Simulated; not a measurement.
# Nb_Li in LiNbF6 (R-3), charge 0

Aim: the structure, spin and electronic states of Nb_Li in LiNbF6 (R-3) with charge 0. The model is a cell of 64 host atoms with 1 Li taken out and 1 Nb put in.

Program: an electronic-structure code. Level of theory: plane-wave PAW DFT, PBEsol; relaxation and single points of a defect supercell. Results are calculated unless marked as measured.

### 1. The structure

The cell holds 64 atoms: 7 Li, 9 Nb and 48 F. Cell: a = 11.121 Å, b = 11.121 Å, c = 11.121 Å, α = 60.0°, β = 60.0°, γ = 60.0°. It derives from LiNbF6 (space group R-3). Nearest the centre at fractional (0.250, 0.250, 0.750): Nb9 at 0.00 Å, F11 at 2.03 Å, F15 at 2.03 Å, F12 at 2.03 Å, F13 at 2.03 Å, F14 at 2.03 Å, F16 at 2.03 Å, Nb58 at 3.93 Å.

Screening for the image-charge correction: ε∞ = 2.11, ε0 = 6.37, from a response run on this crystal (DFPT, PBEsol) at that run's own cell.

The cell's shortest repeat is 11.1 Å.

The total moment is held at 2 μB.

### 2. Geometry, PBEsol

Random displacements of about 0.05 Å break the site symmetry at the start, so that the relaxation can reach a distorted minimum if there is one. Forces are taken at one point at (¼, ¼, ¼). The moment is locked at 2 μB to get this spin state; other moments, where tried, are runs of their own.

Input file q0_M2.relax/input.yaml:

```yaml
crystal:
  lattice:
    - [5.55828316, 3.20907631, 9.08242326]
    - [-5.55828316, 3.20907631, 9.08242326]
    - [0.0, -6.41815253, 9.08242329]
  atoms:
    - { symbol: Li, position: [0.25, 0.25, 0.25] }
    - { symbol: Nb, position: [0.0, 0.0, 0.0] }
    - { symbol: F, position: [0.12096965, 0.38015616, 0.3779707] }
    - { symbol: F, position: [0.38015616, 0.3779707, 0.12096965] }
    - { symbol: F, position: [0.3779707, 0.12096965, 0.38015616] }
    - { symbol: F, position: [0.37903035, 0.11984384, 0.1220293] }
    - { symbol: F, position: [0.11984384, 0.1220293, 0.37903035] }
    - { symbol: F, position: [0.1220293, 0.37903035, 0.11984384] }
    - { symbol: Nb, position: [0.25, 0.25, 0.75] }
    - { symbol: Nb, position: [0.0, 0.0, 0.5] }
    - { symbol: F, position: [0.12096965, 0.38015616, 0.8779707] }
    - { symbol: F, position: [0.38015616, 0.3779707, 0.62096965] }
    - { symbol: F, position: [0.3779707, 0.12096965, 0.88015616] }
    - { symbol: F, position: [0.37903035, 0.11984384, 0.6220293] }
    - { symbol: F, position: [0.11984384, 0.1220293, 0.87903035] }
    - { symbol: F, position: [0.1220293, 0.37903035, 0.61984384] }
    - { symbol: Li, position: [0.25, 0.75, 0.25] }
    - { symbol: Nb, position: [0.0, 0.5, 0.0] }
    - { symbol: F, position: [0.12096965, 0.88015616, 0.3779707] }
    - { symbol: F, position: [0.38015616, 0.8779707, 0.12096965] }
    - { symbol: F, position: [0.3779707, 0.62096965, 0.38015616] }
    - { symbol: F, position: [0.37903035, 0.61984384, 0.1220293] }
    - { symbol: F, position: [0.11984384, 0.6220293, 0.37903035] }
    - { symbol: F, position: [0.1220293, 0.87903035, 0.11984384] }
    - { symbol: Li, position: [0.25, 0.75, 0.75] }
    - { symbol: Nb, position: [0.0, 0.5, 0.5] }
    - { symbol: F, position: [0.12096965, 0.88015616, 0.8779707] }
    - { symbol: F, position: [0.38015616, 0.8779707, 0.62096965] }
    - { symbol: F, position: [0.3779707, 0.62096965, 0.88015616] }
    - { symbol: F, position: [0.37903035, 0.61984384, 0.6220293] }
    - { symbol: F, position: [0.11984384, 0.6220293, 0.87903035] }
    - { symbol: F, position: [0.1220293, 0.87903035, 0.61984384] }
    - { symbol: Li, position: [0.75, 0.25, 0.25] }
    - { symbol: Nb, position: [0.5, 0.0, 0.0] }
    - { symbol: F, position: [0.62096965, 0.38015616, 0.3779707] }
    - { symbol: F, position: [0.88015616, 0.3779707, 0.12096965] }
    - { symbol: F, position: [0.8779707, 0.12096965, 0.38015616] }
    - { symbol: F, position: [0.87903035, 0.11984384, 0.1220293] }
    - { symbol: F, position: [0.61984384, 0.1220293, 0.37903035] }
    - { symbol: F, position: [0.6220293, 0.37903035, 0.11984384] }
    - { symbol: Li, position: [0.75, 0.25, 0.75] }
    - { symbol: Nb, position: [0.5, 0.0, 0.5] }
    - { symbol: F, position: [0.62096965, 0.38015616, 0.8779707] }
    - { symbol: F, position: [0.88015616, 0.3779707, 0.62096965] }
    - { symbol: F, position: [0.8779707, 0.12096965, 0.88015616] }
    - { symbol: F, position: [0.87903035, 0.11984384, 0.6220293] }
    - { symbol: F, position: [0.61984384, 0.1220293, 0.87903035] }
    - { symbol: F, position: [0.6220293, 0.37903035, 0.61984384] }
    - { symbol: Li, position: [0.75, 0.75, 0.25] }
    - { symbol: Nb, position: [0.5, 0.5, 0.0] }
    - { symbol: F, position: [0.62096965, 0.88015616, 0.3779707] }
    - { symbol: F, position: [0.88015616, 0.8779707, 0.12096965] }
    - { symbol: F, position: [0.8779707, 0.62096965, 0.38015616] }
    - { symbol: F, position: [0.87903035, 0.61984384, 0.1220293] }
    - { symbol: F, position: [0.61984384, 0.6220293, 0.37903035] }
    - { symbol: F, position: [0.6220293, 0.87903035, 0.11984384] }
    - { symbol: Li, position: [0.75, 0.75, 0.75] }
    - { symbol: Nb, position: [0.5, 0.5, 0.5] }
    - { symbol: F, position: [0.62096965, 0.88015616, 0.8779707] }
    - { symbol: F, position: [0.88015616, 0.8779707, 0.62096965] }
    - { symbol: F, position: [0.8779707, 0.62096965, 0.88015616] }
    - { symbol: F, position: [0.87903035, 0.61984384, 0.6220293] }
    - { symbol: F, position: [0.61984384, 0.6220293, 0.87903035] }
    - { symbol: F, position: [0.6220293, 0.87903035, 0.61984384] }
  host:
    repeats: [2, 2, 2]
    atoms:
      - { symbol: Li, position: [0.5, 0.5, 0.5] }
      - { symbol: Nb, position: [0.0, 0.0, 0.0] }
      # ... 6 more atoms of the perfect host
basis:
  ecutwfc: 420
  xc_grid: 2
hamiltonian:
  xc: pbesol
kpoints:
  mp_grid: { grid: [1, 1, 1], shift: [0.25, 0.25, 0.25] }
magnetization:
  spin_polarized: true
  initial_magnetization: 2
  spin_locking: { lock_magnetization: hard }
scf:
  occupations: { method: fixed }
  max_iter: 100
output:
  forces: true
  charged_corrections:
    epsilon: 2.11
    static_epsilon: 6.37
    defect_position: [0.25, 0.25, 0.75]
relax:
  f_tol: 0.02
  max_steps: 80
  random_displacement: { amplitude: 0.05, seed: 7018 }
checkpoint:
  write: "../q0_M2.relax.run"
  compress: false
  write_wavefunctions: true
  write_every: 100000
```

Started as:

```bash
dft run input.yaml --threads 4 --pin off --max-ram 7536MiB --backend cpu --events-out ev --progress --plain --runs-dir out
```

Numbers of over 12 decimals in the logs are rounded to 6 here.

The log of the run:

```text
[... repeated set-up lines and file paths are left out, and long positions are rounded to six places ...]
Engine: dft, aarch64-unknown-linux-gnu
Pseudopotentials: kind: paw
Pseudopotential: Li, paw, valence charge 3, recommended cutoff 420 eV (normal), Li.paw
Pseudopotential: Nb, paw, valence charge 13, recommended cutoff 420 eV (normal), Nb.paw
Pseudopotential: F, paw, valence charge 7, recommended cutoff 420 eV (normal), F.paw
Functional definition: PBEsol
  exchange = pbesol_x
  correlation = pbesol_c
Crystal: 64 atoms, lattice volume = 972.017 Å³
Basis set: ecut = 420 eV, 18907 PW (Γ), exchange–correlation on 150×150×150 points (8 copies of the dense FFT grid, shifted against one another)
Bands: 302, of which v1, the nominal top of the filled ones, is band 237 counted from 1 (236 counted from 0)
Symmetry: 1 space group operations
k-points: 1
Non-local potential: Li, projectors of the file, l = 0: 3, l = 1: 2, l = 2: 1
Non-local potential: Nb, projectors of the file, l = 0: 3, l = 1: 2, l = 2: 2, l = 3: 1
Non-local potential: F, projectors of the file, l = 0: 2, l = 1: 2, l = 2: 1
PAW form: soft (Blöchl's): semilocal exchange-correlation on the pseudo side does not see the compensation charge
PAW frozen core: Nb, regenerated for the run's functional, and the local potential with it (the file was generated under x = pbe(κ = 0.804, μ = 0.219515), c = pbe(β = 0.066725))
PAW frozen core: F, regenerated for the run's functional, and the local potential with it (the file was generated under x = pbe(κ = 0.804, μ = 0.219515), c = pbe(β = 0.066725))
PAW one-centre angular grid: Li, 110 points (default); XC on 64 Gauss nodes
PAW one-centre angular grid: Nb, 590 points (default); XC on 64 Gauss nodes
PAW one-centre angular grid: F, 110 points (default); XC on 64 Gauss nodes
Initial density: superposition of atomic densities (chi_scale 0.1, normalization cell, long waves kept (reshape's long-wave potential 0.57 eV rms))
Starting moments: Σ|m| = 2 μB on 64 of 64 sites
Initial wavefunctions: pseudopotential atomic-orbital guess
Functional: x = pbesol(κ = 0.804, μ = 0.123457), c = pbesol(β = 0.046)
SCF iter   1: F=—  HF=-80373.630249 eV  |F-HF|=—  |Δ(HF+E_count)|=         —  Δρ=3.99e-2 (↑3.99e-2 ↓3.03e-2)  dr2=6.70e1  dr2_m=1.01e0  M=2.000 μB ∫|m|=2.141 μB  β_m=0.30  ethr=3.10e-3  ⟨swp⟩=5.0  Hψ=1820  notcnv=0  defer=104
preconditioner: auto → Resta (q_TF=auto, 2.421 Å⁻¹)  ε∞=3.8  [insulator: Δε(μ)=0.017 eV  Ē_g=14.053 eV  n_scr=258 (ndim 8)  ℏωp=23.5 eV  f_vac=0.206  ε∞_Penn≈3.8]
spin=Collinear: Resta preconditioning applied to the charge; magnetization (m = ρ↑ − ρ↓) channel mixes plain (no charge-response kernel on spin).
SCF iter   2: F=—  HF=-80364.152017 eV  |F-HF|=—  |Δ(HF+E_count)|=    9.48e0  Δρ=1.66e-2 (↑1.64e-2 ↓1.66e-2)  dr2=1.06e1  dr2_m=1.31e-1  M=2.000 μB ∫|m|=2.117 μB  β_m=0.33  ethr=3.10e-3  ⟨swp⟩=2.5  Hψ=1118  notcnv=0  defer=108
SCF iter   3: F=—  HF=-80363.474211 eV  |F-HF|=—  |Δ(HF+E_count)|=   6.78e-1  Δρ=1.41e-2 (↑1.41e-2 ↓1.11e-2)  dr2=7.42e0  dr2_m=2.28e-1  M=2.000 μB ∫|m|=2.149 μB  β_m=0.42  ethr=2.23e-3  ⟨swp⟩=2.0  Hψ=657  notcnv=0  defer=113
SCF iter   4: F=—  HF=-80363.451473 eV  |F-HF|=—  |Δ(HF+E_count)|=   2.27e-2  Δρ=1.02e-2 (↑1.02e-2 ↓9.89e-3)  dr2=8.75e0  dr2_m=1.33e-1  M=2.000 μB ∫|m|=2.233 μB  β_m=0.41  ethr=1.57e-3  ⟨swp⟩=2.5  Hψ=1078  notcnv=0  defer=114
SCF iter   5: F=—  HF=-80363.327484 eV  |F-HF|=—  |Δ(HF+E_count)|=   1.24e-1  Δρ=5.91e-3 (↑5.17e-3 ↓5.91e-3)  dr2=2.49e0  dr2_m=2.83e-2  M=2.000 μB ∫|m|=2.251 μB  β_m=0.34  ethr=1.57e-3  ⟨swp⟩=2.0  Hψ=658  notcnv=0  defer=118
SCF iter   6: F=—  HF=-80363.170814 eV  |F-HF|=—  |Δ(HF+E_count)|=   1.57e-1  Δρ=3.42e-3 (↑3.15e-3 ↓3.42e-3)  dr2=6.58e-1  dr2_m=2.79e-2  M=2.000 μB ∫|m|=2.341 μB  β_m=0.53  ethr=5.25e-4  ⟨swp⟩=3.0  Hψ=1136  notcnv=0  defer=120
SCF iter   7: F=—  HF=-80363.201549 eV  |F-HF|=—  |Δ(HF+E_count)|=   3.07e-2  Δρ=2.87e-3 (↑1.86e-3 ↓2.87e-3)  dr2=4.27e-1  dr2_m=1.49e-2  M=2.000 μB ∫|m|=2.429 μB  β_m=0.50  ethr=1.39e-4  ⟨swp⟩=3.0  Hψ=728  notcnv=0  defer=126
SCF iter   8: F=—  HF=-80363.227036 eV  |F-HF|=—  |Δ(HF+E_count)|=   2.55e-2  Δρ=3.92e-3 (↑1.11e-3 ↓3.92e-3)  dr2=3.33e-1  dr2_m=3.26e-2  M=2.000 μB ∫|m|=2.249 μB  β_m=0.49  ethr=9.01e-5  ⟨swp⟩=3.5  Hψ=1124  notcnv=0  defer=123
SCF iter   9: F=—  HF=-80363.244103 eV  |F-HF|=—  |Δ(HF+E_count)|=   1.71e-2  Δρ=2.23e-3 (↑7.93e-4 ↓2.23e-3)  dr2=1.05e-1  dr2_m=1.16e-2  M=2.000 μB ∫|m|=2.303 μB  β_m=0.62  ethr=7.02e-5  ⟨swp⟩=2.5  Hψ=502  notcnv=0  defer=124
SCF iter  10: F=—  HF=-80363.263501 eV  |F-HF|=—  |Δ(HF+E_count)|=   1.94e-2  Δρ=1.26e-3 (↑7.77e-4 ↓1.26e-3)  dr2=8.96e-2  dr2_m=1.89e-3  M=2.000 μB ∫|m|=2.357 μB  β_m=0.51  ethr=2.22e-5  ⟨swp⟩=2.5  Hψ=1007  notcnv=0  defer=123
SCF iter  11: F=—  HF=-80363.261233 eV  |F-HF|=—  |Δ(HF+E_count)|=   2.27e-3  Δρ=4.64e-4 (↑3.56e-4 ↓4.64e-4)  dr2=1.01e-2  dr2_m=4.01e-4  M=2.000 μB ∫|m|=2.404 μB  β_m=0.46  ethr=1.89e-5  ⟨swp⟩=3.0  Hψ=787  notcnv=0  defer=126
SCF iter  12: F=—  HF=-80363.261452 eV  |F-HF|=—  |Δ(HF+E_count)|=   2.19e-4  Δρ=2.82e-4 (↑1.75e-4 ↓2.82e-4)  dr2=2.26e-3  dr2_m=2.01e-4  M=2.000 μB ∫|m|=2.418 μB  β_m=0.46  ethr=2.14e-6  ⟨swp⟩=2.5  Hψ=712  notcnv=0  defer=126
SCF iter  13: F=—  HF=-80363.263439 eV  |F-HF|=—  |Δ(HF+E_count)|=   1.99e-3  Δρ=2.14e-4 (↑8.78e-5 ↓2.14e-4)  dr2=8.24e-4  dr2_m=1.23e-4  M=2.000 μB ∫|m|=2.428 μB  β_m=0.47  ethr=4.77e-7  ⟨swp⟩=2.0  Hψ=699  notcnv=0  defer=122
SCF iter  14: F=—  HF=-80363.263725 eV  |F-HF|=—  |Δ(HF+E_count)|=   2.86e-4  Δρ=1.20e-4 (↑1.20e-4 ↓1.11e-4)  dr2=9.27e-4  dr2_m=4.28e-5  M=2.000 μB ∫|m|=2.431 μB  β_m=0.38  ethr=1.74e-7  ⟨swp⟩=3.0  Hψ=912  notcnv=0  defer=122
SCF iter  15: F=—  HF=-80363.263736 eV  |F-HF|=—  |Δ(HF+E_count)|=   1.11e-5  Δρ=4.79e-5 (↑4.79e-5 ↓4.34e-5)  dr2=2.06e-5  dr2_m=1.41e-5  M=2.000 μB ∫|m|=2.431 μB  β_m=0.44  ethr=1.74e-7  ⟨swp⟩=3.0  Hψ=794  notcnv=0  defer=122
SCF iter  16: F=—  HF=-80363.263766 eV  |F-HF|=—  |Δ(HF+E_count)|=   3.01e-5  Δρ=6.27e-5 (↑2.45e-5 ↓6.27e-5)  dr2=5.49e-5  dr2_m=1.34e-5  M=2.000 μB ∫|m|=2.439 μB  β_m=0.44  ethr=2.11e-9  ⟨swp⟩=4.0  Hψ=1558  notcnv=0
SCF iter  17: F=—  HF=-80363.263780 eV  |F-HF|=—  |Δ(HF+E_count)|=   1.35e-5  Δρ=3.54e-5 (↑1.16e-5 ↓3.54e-5)  dr2=1.74e-5  dr2_m=3.89e-6  M=2.000 μB ∫|m|=2.442 μB  β_m=0.64  ethr=4.34e-9  ⟨swp⟩=3.0  Hψ=969  notcnv=0  defer=123
SCF iter  18: F=—  HF=-80363.263783 eV  |F-HF|=—  |Δ(HF+E_count)|=   3.72e-6  Δρ=2.16e-5 (↑1.76e-5 ↓2.16e-5)  dr2=2.77e-5  dr2_m=1.11e-6  M=2.000 μB ∫|m|=2.444 μB  β_m=0.56  ethr=2.11e-9  ⟨swp⟩=4.0  Hψ=1554  notcnv=0
[...]
SCF iter  10: F=—  HF=-80364.583907 eV  |F-HF|=—  |Δ(HF+E_count)|=   1.73e-7  Δρ=7.37e-6 (↑5.42e-6 ↓7.37e-6)  dr2=1.77e-6  dr2_m=1.71e-7  M=2.000 μB ∫|m|=2.406 μB  β_m=0.52  ethr=6.28e-10  ⟨swp⟩=2.5  Hψ=805  notcnv=0  defer=95
SCF iter  11: F=—  HF=-80364.583908 eV  |F-HF|=—  |Δ(HF+E_count)|=   2.83e-7  Δρ=5.67e-6 (↑4.34e-6 ↓5.67e-6)  dr2=1.43e-6  dr2_m=1.01e-7  M=2.000 μB ∫|m|=2.406 μB  β_m=0.44  ethr=3.74e-10  ⟨swp⟩=2.0  Hψ=804  notcnv=0  defer=95
SCF iter  12: F=—  HF=-80364.583908 eV  |F-HF|=—  |Δ(HF+E_count)|=   3.07e-8  Δρ=4.69e-6 (↑2.70e-6 ↓4.69e-6)  dr2=3.73e-7  dr2_m=8.37e-8  M=2.000 μB ∫|m|=2.406 μB  β_m=0.46  ethr=3.02e-10  ⟨swp⟩=2.0  Hψ=804  notcnv=0  defer=95
iter 13 did not close the SCF: its close was put off for a magnetic moment that had not settled (scf_convergence_deferred on its scf_iter line)
SCF iter  13: F=-80364.583908 eV  HF=-80364.583908 eV  |F-HF|=1.02e-8  |Δ(HF+E_count)|=   5.00e-8  Δρ=2.75e-6 (↑2.17e-6 ↓2.75e-6)  dr2=5.46e-8  dr2_m=3.88e-8  M=2.000 μB ∫|m|=2.406 μB  β_m=0.67  ethr=2.11e-11  ⟨swp⟩=2.0  Hψ=2008  notcnv=0
SCF iter  14: F=—  HF=-80364.583908 eV  |F-HF|=—  |Δ(HF+E_count)|=   1.29e-7  Δρ=5.56e-6 (↑1.61e-6 ↓5.56e-6)  dr2=9.09e-7  dr2_m=7.15e-8  M=2.000 μB ∫|m|=2.406 μB  β_m=0.52  ethr=1.15e-11  ⟨swp⟩=2.5  Hψ=983  notcnv=0  defer=94  recentre
iter 15 did not close the SCF: its close was put off for a magnetic moment that had not settled (scf_convergence_deferred on its scf_iter line)
SCF iter  15: F=-80364.583908 eV  HF=-80364.583908 eV  |F-HF|=2.03e-8  |Δ(HF+E_count)|=   2.06e-8  Δρ=1.75e-6 (↑1.75e-6 ↓1.62e-6)  dr2=5.05e-8  dr2_m=1.72e-8  M=2.000 μB ∫|m|=2.406 μB  β_m=0.65  ethr=1.15e-11  ⟨swp⟩=1.5  Hψ=1596  notcnv=0
SCF iter  16: F=—  HF=-80364.583908 eV  |F-HF|=—  |Δ(HF+E_count)|=   9.73e-8  Δρ=4.62e-6 (↑1.48e-6 ↓4.62e-6)  dr2=6.33e-7  dr2_m=4.58e-8  M=2.000 μB ∫|m|=2.406 μB  β_m=0.50  ethr=1.07e-11  ⟨swp⟩=3.0  Hψ=986  notcnv=0  defer=94  recentre
iter 17 did not close the SCF: its close was put off for a magnetic moment that had not settled (scf_convergence_deferred on its scf_iter line)
SCF iter  17: F=-80364.583908 eV  HF=-80364.583908 eV  |F-HF|=4.80e-8  |Δ(HF+E_count)|=   2.97e-8  Δρ=1.59e-6 (↑1.33e-6 ↓1.59e-6)  dr2=7.69e-8  dr2_m=8.47e-9  M=2.000 μB ∫|m|=2.406 μB  β_m=0.53  ethr=1.07e-11  ⟨swp⟩=1.0  Hψ=1594  notcnv=0
SCF iter  18: F=—  HF=-80364.583908 eV  |F-HF|=—  |Δ(HF+E_count)|=   2.87e-8  Δρ=2.60e-6 (↑6.24e-7 ↓2.60e-6)  dr2=1.66e-7  dr2_m=1.63e-8  M=2.000 μB ∫|m|=2.406 μB  β_m=0.48  ethr=1.07e-11  ⟨swp⟩=2.5  Hψ=983  notcnv=0  defer=94
iter 19 did not close the SCF: its close was put off for a magnetic moment that had not settled (scf_convergence_deferred on its scf_iter line)
SCF iter  19: F=-80364.583908 eV  HF=-80364.583908 eV  |F-HF|=1.02e-9  |Δ(HF+E_count)|=   3.55e-9  Δρ=9.02e-7 (↑7.64e-7 ↓9.02e-7)  dr2=1.45e-8  dr2_m=2.94e-9  M=2.000 μB ∫|m|=2.406 μB  β_m=0.66  ethr=1.07e-11  ⟨swp⟩=1.0  Hψ=1595  notcnv=0
iter 20 did not close the SCF: its close was put off for a magnetic moment that had not settled (scf_convergence_deferred on its scf_iter line)
SCF iter  20: F=-80364.583908 eV  HF=-80364.583908 eV  |F-HF|=3.64e-8  |Δ(HF+E_count)|=   1.05e-8  Δρ=1.10e-6 (↑5.47e-7 ↓1.10e-6)  dr2=4.60e-8  dr2_m=2.66e-9  M=2.000 μB ∫|m|=2.406 μB  β_m=0.60  ethr=3.05e-12  ⟨swp⟩=1.0  Hψ=1589  notcnv=0  recentre
SCF iter  21: F=-80364.583908 eV  HF=-80364.583908 eV  |F-HF|=1.61e-8  |Δ(HF+E_count)|=   1.31e-9  Δρ=7.73e-7 (↑5.11e-7 ↓7.73e-7)  dr2=2.27e-8  dr2_m=1.58e-9  M=2.000 μB ∫|m|=2.406 μB  ethr=3.05e-12  ⟨swp⟩=1.0  Hψ=1594  notcnv=0
SCF 13 converged in 21 iterations: F = -80364.583908 eV  dr2 = 2.27e-8
relax step  13: F+E_penalty+E_count = -80364.58390789 eV  Δ(F+E_penalty+E_count) = -1.990e-3 eV  max|allowed force component| = 1.935e-2 eV/Å  Δτ_max = 0.0497 Å  (21 SCF iters, accepted)
NSCF: frozen V_eff on 1 k-points
the band table was solved once a step of the walk had ended and its energy, with any forces and stress, was formed, with the checks that follow a solve (2400 applications of the Hamiltonian). They found nothing against the state; [...]
SCF converged after 21 iterations
Stability checked in part: among states of this total moment the steps that led to this state did not find it unstable. No probe was made; neither looks for a lower state of another moment (fixed_total_moment; see scf.lower_state_search)
Magnetization: 2.0000 μB (238.0000 up, 236.0000 down)
Absolute magnetization: 2.4421 μB (∫|ρ↑−ρ↓|, with the PAW one-centre terms)
Spin contamination: 0.2436 ħ² per cell (⟨S²⟩ above its minimum at these occupations)
Per-site moments (μB) at R_I (Å): [(-1.0788016044273888e-5, 0.835631), (0.019683, 0.778122), (0.00304363, 0.786842), [... 61 left out ...]
Free energy (F): -80364.583908 eV
Harris-Foulkes:  -80364.583908 eV  (|F-HF|=1.61e-8)
Internal energy: -80364.583908 eV  (E = F + TS)
E sigma→0 (E₀):  -80364.583908 eV
Fermi energy:    4.735300 (↑ 4.347092, ↓ 4.735300) eV
--- Per-component energies (eV) ---
  E_band       = -5740.905842
  E_kinetic    = 13557.600983
  E_local      = -49579.825361  (includes V_loc(G=0)·N_el)
  E_nonlocal   = 4356.796821
  E_hartree    = 18482.208381
  E_xc         = -5394.306674
  E_vxc        = -6841.694985  (∫ρ·V_xc dr)
  E_paw        = -36575.682606  (= ΣΔE_a)
  E_vpaw       = -4198.298423  (= ΣTr[D̂ρ^β])
  E_aug_tail   = 0.098351  (compensation charges beyond the density's cutoff)
  E_ewald      = -25215.209430
  E_core_change = 3.735627  (= ΣΔE_core)
  E_smearing   = -0.000000  (= −TS)
  E_closure    = 0.000000  (closes the sum)
  Σ components = -80364.583908   (vs F -80364.583908, Δ=0.00e0)
--- Forces (eV/Å), atoms counted from 1 ---
  atom   1  Li     0.00033264    -0.00009891    -0.00053913
  atom   2  Nb    -0.01305526     0.00901975     0.00213186
  [... 6 atoms left out ...]
  atom   9  Nb     0.00660541     0.01033940     0.01430656
  [... 1 atom left out ...]
  atom  11  F     -0.00408096    -0.00368576    -0.00589405
  atom  12  F      0.00259174     0.00190145    -0.00565318
  atom  13  F     -0.00348664    -0.00193601    -0.00492415
  atom  14  F     -0.00923638    -0.00032228    -0.00647825
  atom  15  F      0.00322038    -0.00219371     0.00246442
  atom  16  F      0.00514184     0.00185756     0.00083783
  [... 1 atom left out ...]
  atom  18  Nb    -0.00382456     0.00945596     0.00615099
  [... 15 atoms left out ...]
  atom  34  Nb     0.00509733    -0.00454499     0.00913837
  [... 23 atoms left out ...]
  atom  58  Nb     0.00434431     0.00451245     0.01593375
  [... 6 atoms left out ...]
  max |Σ_I F_I| component: 3.29e-6 eV/Å
--- Band table (eV) ---
  k-point 0 ↑: bands = ["-54.0716", "-54.0710", "-53.7218", "-53.7190", [... 294 left out ...] "11.7821", "12.6481", "12.6563", "12.7762"]
  k-point 0 ↓: bands = ["-54.0722", "-54.0716", "-53.6881", "-53.6880", [... 294 left out ...] "11.8035", "12.7090", "12.7177", "12.7979"]
--- Relaxed structure (13 steps of the walk, 11 accepted, 0 SCFs on fresh bases) ---
  F+E_penalty+E_count = -80364.58390789 eV   max|allowed force component| = 1.935e-2 eV/Å
  atoms:
    - { symbol: Li, position: [0.249959, 0.250185, 0.249779] }
    - { symbol: Nb, position: [-0.005122, -0.008338, 0.006240] }
    [... 6 atoms left out ...]
    - { symbol: Nb, position: [0.249699, 0.250089, 0.749875] }
    [... 1 atom left out ...]
    - { symbol: F, position: [0.123178, 0.395055, 0.863811] }
    - { symbol: F, position: [0.392956, 0.365893, 0.617821] }
    - { symbol: F, position: [0.367322, 0.123275, 0.891343] }
    - { symbol: F, position: [0.376943, 0.105068, 0.635950] }
    - { symbol: F, position: [0.106442, 0.134372, 0.881926] }
    - { symbol: F, position: [0.132308, 0.377134, 0.608213] }
    [... 1 atom left out ...]
    - { symbol: Nb, position: [-0.007091, 0.504826, 0.008228] }
    [... 15 atoms left out ...]
    - { symbol: Nb, position: [0.507854, -0.006989, 0.005138] }
    [... 23 atoms left out ...]
    - { symbol: Nb, position: [0.504675, 0.508426, 0.493470] }
    [... 6 atoms left out ...]
```

It took 15 min on 4 threads of Arm Neoverse V1, shared host; peak memory 3.2 GiB.

[end of part 1 of 2]

[Logs are printed without paths, hosts, clocks, repeated set-up lines and the standing remarks that a program may print on its own settings, such as how far it seeks lower states.]

[Hosts, paths, dates, database ids (printed as entryN), source tags and the programs' standing remarks are cut or masked in the printed files.]

[A defect's name tells the site on which it was built; relaxed atoms can leave that site.]

[For some hosts the program warned that the k-mesh of the response run may be too coarse for force constants and the static dielectric constant; such warnings are not shown here.]
